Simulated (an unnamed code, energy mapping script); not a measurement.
# EuGe3Ir: J from the energies of magnetic orders, part 2 of 3

Aim: the exchange couplings of EuGe3Ir from the energies of a few collinear orders, and the ordering temperature that they give.

PBEsol with U on Eu f by linear response, ortho-atomic projectors; plane waves, U on orthogonalised atomic orbitals unless named otherwise, collinear spin, no spin–orbit coupling.

So far. Step 3 (Parallel start in cell A (10 atoms)): The run ends ferromagnetic. Step 4 (Compensated +− start in cell A (10 atoms)): The run ends antiferromagnetic, 1.65 meV a magnetic atom below the parallel order of its cell (energies taken at zero occupation width, not the printed F).

### 5. Parallel start in cell B (10 atoms)

Level of this step: PBEsol with U = 7.33 eV on Eu f, ortho-atomic projectors (unnamed code).

A new cell needs its own zero of energy.

This run holds the same structure in another cell (a 5.973 → 4.472 Å, b 5.973 → 4.472 Å, c 6.325 → 10.135 Å, γ 116.1 → 90.0°).

input.yaml reads:

```yaml
crystal:
  lattice:
    - [0.0, -4.472308, 0.0]
    - [-4.472308, 0.0, 0.0]
    - [0.0, 0.0, -10.134746]
  atoms:
    - { symbol: Eu, position: [0.5, 0.5, 0.499649], spin: 7.0 }
    - { symbol: Eu, position: [0.0, 0.0, 0.999649], spin: 7.0 }
    - { symbol: Ge, position: [0.5, 0.0, 0.254924] }
    - { symbol: Ge, position: [0.0, 0.5, 0.754924] }
    - { symbol: Ge, position: [0.0, 0.5, 0.254924] }
    - { symbol: Ge, position: [0.5, 0.0, 0.754924] }
    - { symbol: Ge, position: [0.5, 0.5, 0.915619] }
    - { symbol: Ge, position: [0.0, 0.0, 0.415619] }
    - { symbol: Ir, position: [0.5, 0.5, 0.152284] }
    - { symbol: Ir, position: [0.0, 0.0, 0.652284] }
magnetization:
  spin_polarized: true
kpoints:
  mp_grid: { grid: [10, 10, 5] }
hamiltonian:
  xc: pbesol
  hubbard:
    sites:
      - { species: Eu, l: f, u_eff: 7.33 }
      - { site: 0, l: f, u_eff: 7.33, starting_ns: [{ spin: up, occupation_matrix: eu1_major }, { spin: down, occupation_matrix: eu1_minor }] }
      - { site: 1, l: f, u_eff: 7.33, starting_ns: [{ spin: up, occupation_matrix: eu1_major }, { spin: down, occupation_matrix: eu1_minor }] }
    projectors: ortho-atomic
    occupation_matrices:
      eu1_major:
        matrix:
          - [0.99, 0.0, 0.0, 0.0, 0.0, 0.0, 0.0]
          - [0.0, 0.993, 0.0, 0.0, 0.0, -0.002, 0.0]
          - [0.0, 0.0, 0.993, 0.0, 0.0, 0.0, 0.002]
          - [0.0, 0.0, 0.0, 0.993, 0.0, 0.0, 0.0]
          - [0.0, 0.0, 0.0, 0.0, 0.989, 0.0, 0.0]
          - [0.0, -0.002, 0.0, 0.0, 0.0, 0.993, 0.0]
          - [0.0, 0.0, 0.002, 0.0, 0.0, 0.0, 0.993]
      eu1_minor:
        matrix:
          - [0.001, 0.0, 0.0, 0.0, 0.0, 0.0, 0.0]
          - [0.0, 0.001, 0.0, 0.0, 0.0, 0.0, 0.0]
          - [0.0, 0.0, 0.001, 0.0, 0.0, 0.0, 0.0]
          - [0.0, 0.0, 0.0, 0.002, 0.0, 0.0, 0.0]
          - [0.0, 0.0, 0.0, 0.0, 0.001, 0.0, 0.0]
          - [0.0, 0.0, 0.0, 0.0, 0.0, 0.001, 0.0]
          - [0.0, 0.0, 0.0, 0.0, 0.0, 0.0, 0.001]
scf:
  occupations: { method: fermi_dirac, width: 0.1 }
output:
  eigenvalues: true
```

Started as:

```
$ dft run input.yaml --threads 8 --pin off --max-ram 61440MiB --backend cuda --events-out ev --progress --plain --runs-dir out --max-vram 78GiB
```

Numbers of over 12 decimals in the logs are rounded to 6 here.

Output:

```text
[...]
Crystal: 10 atoms, lattice volume = 202.711 Å³
Basis set: ecut = 420 eV, 3985 PW (Γ)
Bands: 100, of which v1, the nominal top of the filled ones, is band 76 counted from 1 (75 counted from 0)
Symmetry: 16 space group operations
[...]
k-points: 63 of 500 (time reversal used)
[...]
Starting moments: Σ|m| = 14 μB on 2 of 10 sites
[...]
SCF 1 converged in 14 iterations: F = -66453.330313 eV  dr2 = 8.79e-9
[...]
SCF converged after 14 iterations
[...]
--- Specified on-site occupations, and those of the state reported ---
  electrons in the specified blocks: 13.9040 specified, 13.9078 found
[...]
--- Band table (eV; the first three rows and the last of 126) ---
[...]
Occupation matrices written to <dir>
```

It took 2.6 s on 1 × NVIDIA GB200 with 8 threads of Arm Neoverse V2, shared host; peak memory 1.7 GiB; 7.2 s of CPU time.

The run ends ferromagnetic. For each magnetic atom its energy differs from the parallel run of the first cell by 0.95 meV, an error that one common reference would have brought in.

### 6. Order 4: compensated +−, cell B of 10 atoms

This order reverses 0 of the 4 neighbours at 4.47 Å, 8 of the 8 neighbours at 5.97 Å and 0 of the 4 neighbours at 6.33 Å, counted for an average magnetic atom.

Changes to input.yaml since step 5:

```diff
@@ -7,3 +7,3 @@
     - { symbol: Eu, position: [0.5, 0.5, 0.499649], spin: 7.0 }
-    - { symbol: Eu, position: [0.0, 0.0, 0.999649], spin: 7.0 }
+    - { symbol: Eu, position: [0.0, 0.0, 0.999649], spin: -7.0 }
     - { symbol: Ge, position: [0.5, 0.0, 0.254924] }
@@ -26,3 +26,3 @@
       - { site: 0, l: f, u_eff: 7.33, starting_ns: [{ spin: up, occupation_matrix: eu1_major }, { spin: down, occupation_matrix: eu1_minor }] }
-      - { site: 1, l: f, u_eff: 7.33, starting_ns: [{ spin: up, occupation_matrix: eu1_major }, { spin: down, occupation_matrix: eu1_minor }] }
+      - { site: 1, l: f, u_eff: 7.33, starting_ns: [{ spin: up, occupation_matrix: eu1_minor }, { spin: down, occupation_matrix: eu1_major }] }
     projectors: ortho-atomic
```

Output:

```text
[...]
Crystal: 10 atoms, lattice volume = 202.711 Å³
Basis set: ecut = 420 eV, 3985 PW (Γ)
Bands: 100, of which v1, the nominal top of the filled ones, is band 76 counted from 1 (75 counted from 0)
Symmetry: 8 space group operations
[...]
k-points: 63 of 500 (time reversal used)
[...]
Starting moments: Σ|m| = 14 μB on 2 of 10 sites
[...]
SCF 1 converged in 14 iterations: F = -66453.335174 eV  dr2 = 6.38e-8
[...]
SCF converged after 14 iterations
[...]
--- Specified on-site occupations, and those of the state reported ---
  electrons in the specified blocks: 13.9040 specified, 13.9072 found
[...]
--- Band table (eV; the first three rows and the last of 126) ---
[...]
Occupation matrices written to <dir>
```

Elapsed: 3.2 s, on 1 × NVIDIA GB200 with 8 threads; peak memory 1.6 GiB.

The run ends antiferromagnetic, 2.53 meV a magnetic atom below the parallel order of its cell (energies taken at zero occupation width, not the printed F).

### 7. Parallel start in cell C (10 atoms)

A new cell needs its own zero of energy.

This run holds the same structure in another cell (b 4.472 → 5.973 Å, c 10.135 → 8.700 Å, α 90.0 → 72.4°, β 90.0 → 75.1°, γ 90.0 → 68.0°).

input.yaml reads:

```yaml
crystal:
  lattice:
    - [4.472308, 0.0, 0.0]
    - [2.236154, -2.236154, -5.067373]
    - [2.236154, 6.708462, -5.067373]
  atoms:
    - { symbol: Eu, position: [0.000351, 0.9994735, 0.9998245], spin: 7.0 }
    - { symbol: Eu, position: [0.000351, 0.4994735, 0.4998245], spin: 7.0 }
    - { symbol: Ge, position: [0.745076, 0.632386, 0.877462] }
    - { symbol: Ge, position: [0.745076, 0.132386, 0.377462] }
    - { symbol: Ge, position: [0.245076, 0.382386, 0.127462] }
    - { symbol: Ge, position: [0.245076, 0.882386, 0.627462] }
    - { symbol: Ge, position: [0.584381, 0.1234285, 0.7078095] }
    - { symbol: Ge, position: [0.584381, 0.6234285, 0.2078095] }
    - { symbol: Ir, position: [0.347716, 0.478426, 0.826142] }
    - { symbol: Ir, position: [0.347716, 0.978426, 0.326142] }
magnetization:
  spin_polarized: true
kpoints:
  mp_grid: { grid: [11, 11, 11] }
hamiltonian:
  xc: pbesol
  hubbard:
    sites:
      - { species: Eu, l: f, u_eff: 7.33 }
      - { site: 0, l: f, u_eff: 7.33, starting_ns: [{ spin: up, occupation_matrix: eu1_major }, { spin: down, occupation_matrix: eu1_minor }] }
      - { site: 1, l: f, u_eff: 7.33, starting_ns: [{ spin: up, occupation_matrix: eu1_major }, { spin: down, occupation_matrix: eu1_minor }] }
    projectors: ortho-atomic
    occupation_matrices:
      eu1_major:
        matrix:
          - [0.99, 0.0, 0.0, 0.0, 0.0, 0.0, 0.0]
          - [0.0, 0.993, 0.0, 0.0, 0.0, -0.002, 0.0]
          - [0.0, 0.0, 0.993, 0.0, 0.0, 0.0, 0.002]
          - [0.0, 0.0, 0.0, 0.993, 0.0, 0.0, 0.0]
          - [0.0, 0.0, 0.0, 0.0, 0.989, 0.0, 0.0]
          - [0.0, -0.002, 0.0, 0.0, 0.0, 0.993, 0.0]
          - [0.0, 0.0, 0.002, 0.0, 0.0, 0.0, 0.993]
      eu1_minor:
        matrix:
          - [0.001, 0.0, 0.0, 0.0, 0.0, 0.0, 0.0]
          - [0.0, 0.001, 0.0, 0.0, 0.0, 0.0, 0.0]
          - [0.0, 0.0, 0.001, 0.0, 0.0, 0.0, 0.0]
          - [0.0, 0.0, 0.0, 0.002, 0.0, 0.0, 0.0]
          - [0.0, 0.0, 0.0, 0.0, 0.001, 0.0, 0.0]
          - [0.0, 0.0, 0.0, 0.0, 0.0, 0.001, 0.0]
          - [0.0, 0.0, 0.0, 0.0, 0.0, 0.0, 0.001]
scf:
  occupations: { method: fermi_dirac, width: 0.1 }
output:
  eigenvalues: true
```

Output:

```text
[...]
Crystal: 10 atoms, lattice volume = 202.711 Å³
Basis set: ecut = 420 eV, 3953 PW (Γ)
Bands: 100, of which v1, the nominal top of the filled ones, is band 76 counted from 1 (75 counted from 0)
Symmetry: 4 space group operations
[...]
k-points: 366 of 1331 (time reversal used)
[...]
Starting moments: Σ|m| = 14 μB on 2 of 10 sites
[...]
SCF 1 converged in 17 iterations: F = -66453.332479 eV  dr2 = 1.29e-8
[...]
SCF converged after 17 iterations
[...]
--- Specified on-site occupations, and those of the state reported ---
  electrons in the specified blocks: 13.9040 specified, 13.9078 found
[...]
--- Band table (eV; the first three rows and the last of 732) ---
[...]
Occupation matrices written to <dir>
```

Run time: 24 s. Hardware: 1 × NVIDIA GB200 with 8 threads; peak memory 3.9 GiB; 2.5 min of CPU time.

The run ends ferromagnetic. For each magnetic atom its energy differs from the parallel run of the first cell by -1.13 meV, an error that one common reference would have brought in.

### 8. Run 6 (compensated +−; cell C, 10 atoms)

This order reverses 2 of the 4 neighbours at 4.47 Å, 4 of the 8 neighbours at 5.97 Å and 4 of the 4 neighbours at 6.33 Å, counted for an average magnetic atom.

Changes to input.yaml since step 7:

```diff
@@ -7,3 +7,3 @@
     - { symbol: Eu, position: [0.000351, 0.9994735, 0.9998245], spin: 7.0 }
-    - { symbol: Eu, position: [0.000351, 0.4994735, 0.4998245], spin: 7.0 }
+    - { symbol: Eu, position: [0.000351, 0.4994735, 0.4998245], spin: -7.0 }
     - { symbol: Ge, position: [0.745076, 0.632386, 0.877462] }
@@ -26,3 +26,3 @@
       - { site: 0, l: f, u_eff: 7.33, starting_ns: [{ spin: up, occupation_matrix: eu1_major }, { spin: down, occupation_matrix: eu1_minor }] }
-      - { site: 1, l: f, u_eff: 7.33, starting_ns: [{ spin: up, occupation_matrix: eu1_major }, { spin: down, occupation_matrix: eu1_minor }] }
+      - { site: 1, l: f, u_eff: 7.33, starting_ns: [{ spin: up, occupation_matrix: eu1_minor }, { spin: down, occupation_matrix: eu1_major }] }
     projectors: ortho-atomic
```

Output:

```text
[...]
Crystal: 10 atoms, lattice volume = 202.711 Å³
Basis set: ecut = 420 eV, 3953 PW (Γ)
Bands: 100, of which v1, the nominal top of the filled ones, is band 76 counted from 1 (75 counted from 0)
Symmetry: 2 space group operations
[...]
k-points: 366 of 1331 (time reversal used)
[...]
Starting moments: Σ|m| = 14 μB on 2 of 10 sites
[...]
SCF 1 converged in 14 iterations: F = -66453.337477 eV  dr2 = 7.94e-8
[...]
SCF converged after 14 iterations
[...]
--- Specified on-site occupations, and those of the state reported ---
  electrons in the specified blocks: 13.9040 specified, 13.9070 found
[...]
--- Band table (eV; the first three rows and the last of 732) ---
[...]
Occupation matrices written to <dir>
```

Elapsed: 22 s, on 1 × NVIDIA GB200 with 8 threads; peak memory 3.9 GiB.

The run ends antiferromagnetic, 2.53 meV a magnetic atom below the parallel order of its cell (energies taken at zero occupation width, not the printed F).

### 9. Order 7: parallel, cell D of 15 atoms

A new cell needs its own zero of energy.

input.yaml reads:

```yaml
crystal:
  lattice:
    - [2.236154, -2.236154, -5.067373]
    - [2.236154, -2.236154, 5.067373]
    - [-8.944616, -4.472308, 0.0]
  atoms:
    - { symbol: Eu, position: [0.332982333, 0.333684333, 0.666666667], spin: 7.0 }
    - { symbol: Eu, position: [0.666315667, 0.667017667, 0.333333333], spin: 7.0 }
    - { symbol: Eu, position: [0.999649, 0.000351, 0.0], spin: 7.0 }
    - { symbol: Ge, position: [0.254924, 0.745076, 0.5] }
    - { symbol: Ge, position: [0.588257333, 0.078409333, 0.166666667] }
    - { symbol: Ge, position: [0.921590667, 0.411742667, 0.833333333] }
    - { symbol: Ge, position: [0.754924, 0.245076, 0.5] }
    - { symbol: Ge, position: [0.088257333, 0.578409333, 0.166666667] }
    - { symbol: Ge, position: [0.421590667, 0.911742667, 0.833333333] }
    - { symbol: Ge, position: [0.748952333, 0.917714333, 0.666666667] }
    - { symbol: Ge, position: [0.082285667, 0.251047667, 0.333333333] }
    - { symbol: Ge, position: [0.415619, 0.584381, 0.0] }
    - { symbol: Ir, position: [0.985617333, 0.681049333, 0.666666667] }
    - { symbol: Ir, position: [0.318950667, 0.014382667, 0.333333333] }
    - { symbol: Ir, position: [0.652284, 0.347716, 0.0] }
magnetization:
  spin_polarized: true
kpoints:
  mp_grid: { grid: [9, 9, 9] }
hamiltonian:
  xc: pbesol
  hubbard:
    sites:
      - { species: Eu, l: f, u_eff: 7.33 }
      - { site: 0, l: f, u_eff: 7.33, starting_ns: [{ spin: up, occupation_matrix: eu1_major }, { spin: down, occupation_matrix: eu1_minor }] }
      - { site: 1, l: f, u_eff: 7.33, starting_ns: [{ spin: up, occupation_matrix: eu1_major }, { spin: down, occupation_matrix: eu1_minor }] }
      - { site: 2, l: f, u_eff: 7.33, starting_ns: [{ spin: up, occupation_matrix: eu1_major }, { spin: down, occupation_matrix: eu1_minor }] }
    projectors: ortho-atomic
    occupation_matrices:
      eu1_major:
        matrix:
          - [0.99, 0.0, 0.0, 0.0, 0.0, 0.0, 0.0]
          - [0.0, 0.993, 0.0, 0.0, 0.0, -0.002, 0.0]
          - [0.0, 0.0, 0.993, 0.0, 0.0, 0.0, 0.002]
          - [0.0, 0.0, 0.0, 0.993, 0.0, 0.0, 0.0]
          - [0.0, 0.0, 0.0, 0.0, 0.989, 0.0, 0.0]
          - [0.0, -0.002, 0.0, 0.0, 0.0, 0.993, 0.0]
          - [0.0, 0.0, 0.002, 0.0, 0.0, 0.0, 0.993]
      eu1_minor:
        matrix:
          - [0.001, 0.0, 0.0, 0.0, 0.0, 0.0, 0.0]
          - [0.0, 0.001, 0.0, 0.0, 0.0, 0.0, 0.0]
          - [0.0, 0.0, 0.001, 0.0, 0.0, 0.0, 0.0]
          - [0.0, 0.0, 0.0, 0.002, 0.0, 0.0, 0.0]
          - [0.0, 0.0, 0.0, 0.0, 0.001, 0.0, 0.0]
          - [0.0, 0.0, 0.0, 0.0, 0.0, 0.001, 0.0]
          - [0.0, 0.0, 0.0, 0.0, 0.0, 0.0, 0.001]
scf:
  occupations: { method: fermi_dirac, width: 0.1 }
output:
  eigenvalues: true
```

Output:

```text
[...]
Crystal: 15 atoms, lattice volume = 304.066 Å³
Basis set: ecut = 420 eV, 5905 PW (Γ)
Bands: 150, of which v1, the nominal top of the filled ones, is band 114 counted from 1 (113 counted from 0)
Symmetry: 12 space group operations
[...]
k-points: 125 of 729 (time reversal used)
[...]
Starting moments: Σ|m| = 21 μB on 3 of 15 sites
[...]
SCF iter   7: F=—  HF=-99679.994377 eV  |F-HF|=—  |Δ(HF+E_count)|=    2.00e0  Δρ=1.92e-3 (↑1.92e-3 ↓1.22e-3)  dr2=2.53e-3  dr2_m=6.59e-3  M=20.980 μB ∫|m|=21.455 μB  β_m=0.81  ethr=8.21e-6  ⟨swp⟩=3.4  Hψ=85498  notcnv=0  defer=3981
[...]
SCF 1 converged in 14 iterations: F = -99679.998435 eV  dr2 = 7.83e-8
[...]
SCF converged after 14 iterations
[...]
Occupation matrices written to <dir>
```

Wall time 12 s (1 × NVIDIA GB200 with 8 threads); peak memory 3.3 GiB; 71 s of CPU time.

The run ends ferromagnetic. For each magnetic atom its energy differs from the parallel run of the first cell by -1.00 meV, an error that one common reference would have brought in.

### 10. Run 8 (uncompensated ++−; cell D, 15 atoms)

This order reverses 2.67 of the 4 neighbours at 4.47 Å, 2.67 of the 8 neighbours at 5.97 Å and 1.33 of the 4 neighbours at 6.33 Å, counted for an average magnetic atom.

Changes to input.yaml since step 9:

```diff
@@ -8,3 +8,3 @@
     - { symbol: Eu, position: [0.666315667, 0.667017667, 0.333333333], spin: 7.0 }
-    - { symbol: Eu, position: [0.999649, 0.000351, 0.0], spin: 7.0 }
+    - { symbol: Eu, position: [0.999649, 0.000351, 0.0], spin: -7.0 }
     - { symbol: Ge, position: [0.254924, 0.745076, 0.5] }
@@ -32,3 +32,3 @@
       - { site: 1, l: f, u_eff: 7.33, starting_ns: [{ spin: up, occupation_matrix: eu1_major }, { spin: down, occupation_matrix: eu1_minor }] }
-      - { site: 2, l: f, u_eff: 7.33, starting_ns: [{ spin: up, occupation_matrix: eu1_major }, { spin: down, occupation_matrix: eu1_minor }] }
+      - { site: 2, l: f, u_eff: 7.33, starting_ns: [{ spin: up, occupation_matrix: eu1_minor }, { spin: down, occupation_matrix: eu1_major }] }
     projectors: ortho-atomic
```

Output:

```text
[...]
Crystal: 15 atoms, lattice volume = 304.066 Å³
Basis set: ecut = 420 eV, 5905 PW (Γ)
Bands: 150, of which v1, the nominal top of the filled ones, is band 114 counted from 1 (113 counted from 0)
Symmetry: 4 space group operations
[...]
k-points: 125 of 729 (time reversal used)
[...]
Starting moments: Σ|m| = 21 μB on 3 of 15 sites
[...]
SCF iter   7: F=—  HF=-99680.000535 eV  |F-HF|=—  |Δ(HF+E_count)|=    2.00e0  Δρ=1.75e-3 (↑1.75e-3 ↓1.50e-3)  dr2=2.74e-3  dr2_m=6.75e-3  M=6.993 μB ∫|m|=21.447 μB  β_m=0.81  ethr=7.97e-6  ⟨swp⟩=3.4  Hψ=78232  notcnv=0  defer=5293
[...]
SCF 1 converged in 14 iterations: F = -99680.004187 eV  dr2 = 9.01e-8
[...]
SCF converged after 14 iterations
[...]
Occupation matrices written to <dir>
```

It took 11 s on 1 × NVIDIA GB200 with 8 threads; peak memory 3.3 GiB.

The run ends ferrimagnetic, 1.94 meV a magnetic atom below the parallel order of its cell (energies taken at zero occupation width, not the printed F).

### 11. Run 9 (parallel; cell E, 15 atoms)

The parallel order again, as the reference for this cell.

This run holds the same structure in another cell (a 5.973 → 4.472 Å, b 5.973 → 8.700 Å, c 10.000 → 8.700 Å, α 99.6 → 71.3°, β 99.6 → 75.1°, γ 116.1 → 75.1°).

input.yaml reads:

```yaml
crystal:
  lattice:
    - [0.0, -4.472308, 0.0]
    - [-6.708462, -2.236154, 5.067373]
    - [-6.708462, -2.236154, -5.067373]
  atoms:
    - { symbol: Eu, position: [0.333333333, 0.667017667, 0.666315667], spin: 7.0 }
    - { symbol: Eu, position: [0.666666667, 0.333684333, 0.332982333], spin: 7.0 }
    - { symbol: Eu, position: [0.0, 0.000351, 0.999649], spin: 7.0 }
    - { symbol: Ge, position: [0.5, 0.745076, 0.254924] }
    - { symbol: Ge, position: [0.833333333, 0.411742667, 0.921590667] }
    - { symbol: Ge, position: [0.166666667, 0.078409333, 0.588257333] }
    - { symbol: Ge, position: [0.833333333, 0.911742667, 0.421590667] }
    - { symbol: Ge, position: [0.166666667, 0.578409333, 0.088257333] }
    - { symbol: Ge, position: [0.5, 0.245076, 0.754924] }
    - { symbol: Ge, position: [0.333333333, 0.251047667, 0.082285667] }
    - { symbol: Ge, position: [0.666666667, 0.917714333, 0.748952333] }
    - { symbol: Ge, position: [0.0, 0.584381, 0.415619] }
    - { symbol: Ir, position: [0.333333333, 0.014382667, 0.318950667] }
    - { symbol: Ir, position: [0.666666667, 0.681049333, 0.985617333] }
    - { symbol: Ir, position: [0.0, 0.347716, 0.652284] }
magnetization:
  spin_polarized: true
kpoints:
  mp_grid: { grid: [10, 10, 10] }
hamiltonian:
  xc: pbesol
  hubbard:
    sites:
      - { species: Eu, l: f, u_eff: 7.33 }
      - { site: 0, l: f, u_eff: 7.33, starting_ns: [{ spin: up, occupation_matrix: eu1_major }, { spin: down, occupation_matrix: eu1_minor }] }
      - { site: 1, l: f, u_eff: 7.33, starting_ns: [{ spin: up, occupation_matrix: eu1_major }, { spin: down, occupation_matrix: eu1_minor }] }
      - { site: 2, l: f, u_eff: 7.33, starting_ns: [{ spin: up, occupation_matrix: eu1_major }, { spin: down, occupation_matrix: eu1_minor }] }
    projectors: ortho-atomic
    occupation_matrices:
      eu1_major:
        matrix:
          - [0.99, 0.0, 0.0, 0.0, 0.0, 0.0, 0.0]
          - [0.0, 0.993, 0.0, 0.0, 0.0, -0.002, 0.0]
          - [0.0, 0.0, 0.993, 0.0, 0.0, 0.0, 0.002]
          - [0.0, 0.0, 0.0, 0.993, 0.0, 0.0, 0.0]
          - [0.0, 0.0, 0.0, 0.0, 0.989, 0.0, 0.0]
          - [0.0, -0.002, 0.0, 0.0, 0.0, 0.993, 0.0]
          - [0.0, 0.0, 0.002, 0.0, 0.0, 0.0, 0.993]
      eu1_minor:
        matrix:
          - [0.001, 0.0, 0.0, 0.0, 0.0, 0.0, 0.0]
          - [0.0, 0.001, 0.0, 0.0, 0.0, 0.0, 0.0]
          - [0.0, 0.0, 0.001, 0.0, 0.0, 0.0, 0.0]
          - [0.0, 0.0, 0.0, 0.002, 0.0, 0.0, 0.0]
          - [0.0, 0.0, 0.0, 0.0, 0.001, 0.0, 0.0]
          - [0.0, 0.0, 0.0, 0.0, 0.0, 0.001, 0.0]
          - [0.0, 0.0, 0.0, 0.0, 0.0, 0.0, 0.001]
scf:
  occupations: { method: fermi_dirac, width: 0.1 }
output:
  eigenvalues: true
```

Output:

```text
[...]
Crystal: 15 atoms, lattice volume = 304.066 Å³
Basis set: ecut = 420 eV, 5969 PW (Γ)
Bands: 150, of which v1, the nominal top of the filled ones, is band 114 counted from 1 (113 counted from 0)
Symmetry: 12 space group operations
[...]
k-points: 171 of 1000 (time reversal used)
[...]
Starting moments: Σ|m| = 21 μB on 3 of 15 sites
[...]
SCF iter  14: F=—  HF=-99679.997455 eV  |F-HF|=—  |Δ(HF+E_count)|=   9.55e-3  Δρ=2.57e-4 (↑2.57e-4 ↓6.56e-5)  dr2=9.13e-5  dr2_m=7.18e-5  M=20.980 μB ∫|m|=21.464 μB  β_m=0.56  ethr=5.14e-10  ⟨swp⟩=4.0  Hψ=142991  notcnv=0  defer=5566
[...]
SCF 1 converged in 18 iterations: F = -99679.997415 eV  dr2 = 8.34e-9
[...]
SCF converged after 18 iterations
[...]
Occupation matrices written to <dir>
```

It took 19 s on 1 × NVIDIA GB200 with 8 threads; peak memory 4 GiB; 1.9 min of CPU time.

The run ends ferromagnetic. For each magnetic atom its energy differs from the parallel run of the first cell by -0.35 meV, an error that one common reference would have brought in.

(Continued in part 3 of 3.)

[Logs and program files are shortened in this print: banners, set-up blocks, solver, clock and traceback lines can be left out without a mark of their own.]

[Logs are printed without paths, hosts, clocks, repeated set-up lines and the standing remarks that a program may print on its own settings, such as how far it seeks lower states.]

[Hosts, paths, dates, database ids (printed as entryN), source tags and the programs' standing remarks are cut or masked in the printed files.]

[Where a cell is said to come from a database of computed structures, the database is the Materials Project.]
